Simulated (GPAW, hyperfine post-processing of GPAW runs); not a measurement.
# Mn(OH)2 (Pyrochroite): isotropic lines and sites in a paramagnetic 1H spectrum

Calculated values: DFT, revPBE+U, plane-wave PAW, GPAW setups, collinear spin, scalar-relativistic (GPAW), contact and point-dipole shifts scaled to 330 K with Θ = 0 K (a pure Curie law); spin-only moments, above the ordering temperature.

```xyz
10
Lattice="3.2500 0.0000 0.0000 -3.2500 5.6292 0.0000 0.0000 0.0000 4.4800" Properties=species:S:1:pos:R:3 pbc="T T T"
Mn    0.0000    0.0000    0.0000
Mn   -1.6250    2.8146    0.0000
O     1.6249    0.9383    3.3686
O    -0.0002    3.7526    3.3686
O     0.0002    1.8766    1.1114
O    -1.6249    4.6909    1.1114
H     1.6250    0.9382    2.3948
H     0.0000    3.7528    2.3948
H     0.0000    1.8764    2.0852
H    -1.6250    4.6909    2.0852
```

1H MAS at 2.35 T (100.1 MHz), 30 kHz, 330 K; contact and dipolar shift alone, no orbital or quadrupolar part; lines under 1.5 % of the strongest are left out. Lines of the NMR spectrum (strongest = 100):

| position (ppm) | intensity |
| --- | --- |
| -901.5 | 5.0 |
| -601.7 | 19 |
| -301.8 | 66 |
| -2.0 | 100 |
| 297.8 | 68 |
| 597.6 | 47 |
| 897.5 | 16 |
| 1197.3 | 31 |
| 1497.1 | 41 |
| 1797.0 | 23 |
| 2096.8 | 22 |
| 2396.6 | 35 |
| 2696.4 | 13 |
| 2996.3 | 24 |
| 3296.1 | 26 |
| 3595.9 | 25 |
| 3895.8 | 17 |
| 4195.6 | 10 |
| 4495.4 | 4.3 |
| 4795.2 | 1.7 |

**Question.** Which lines are isotropic ones rather than spinning sidebands, and which H atoms give them?

Sidebands are spaced by 300 ppm (the spinning rate over the resonance of 100.1 MHz). An isotropic line need not be the tallest: it is the area-weighted centre of its own family of sidebands, and the one that stays put when the rate is changed. Isotropic shifts: 1197 ppm for atom 7 and the 3 atoms equivalent to it (3 Mn through links of 121° (3)), reduced anisotropy 3174 ppm.

Measured cost: 3.9 min on 4 MPI ranks of Arm Neoverse N1, shared host (GPAW, SCF, revPBE+U, spin-polarised, MnH2O2, 10 atoms, k-mesh 7×7×4, cutoff 500 eV).

[Logs are printed without paths, hosts, clocks, repeated set-up lines and the standing remarks that a program may print on its own settings, such as how far it seeks lower states.]

[Hosts, paths, dates, database ids (printed as entryN), source tags and the programs' standing remarks are cut or masked in the printed files.]
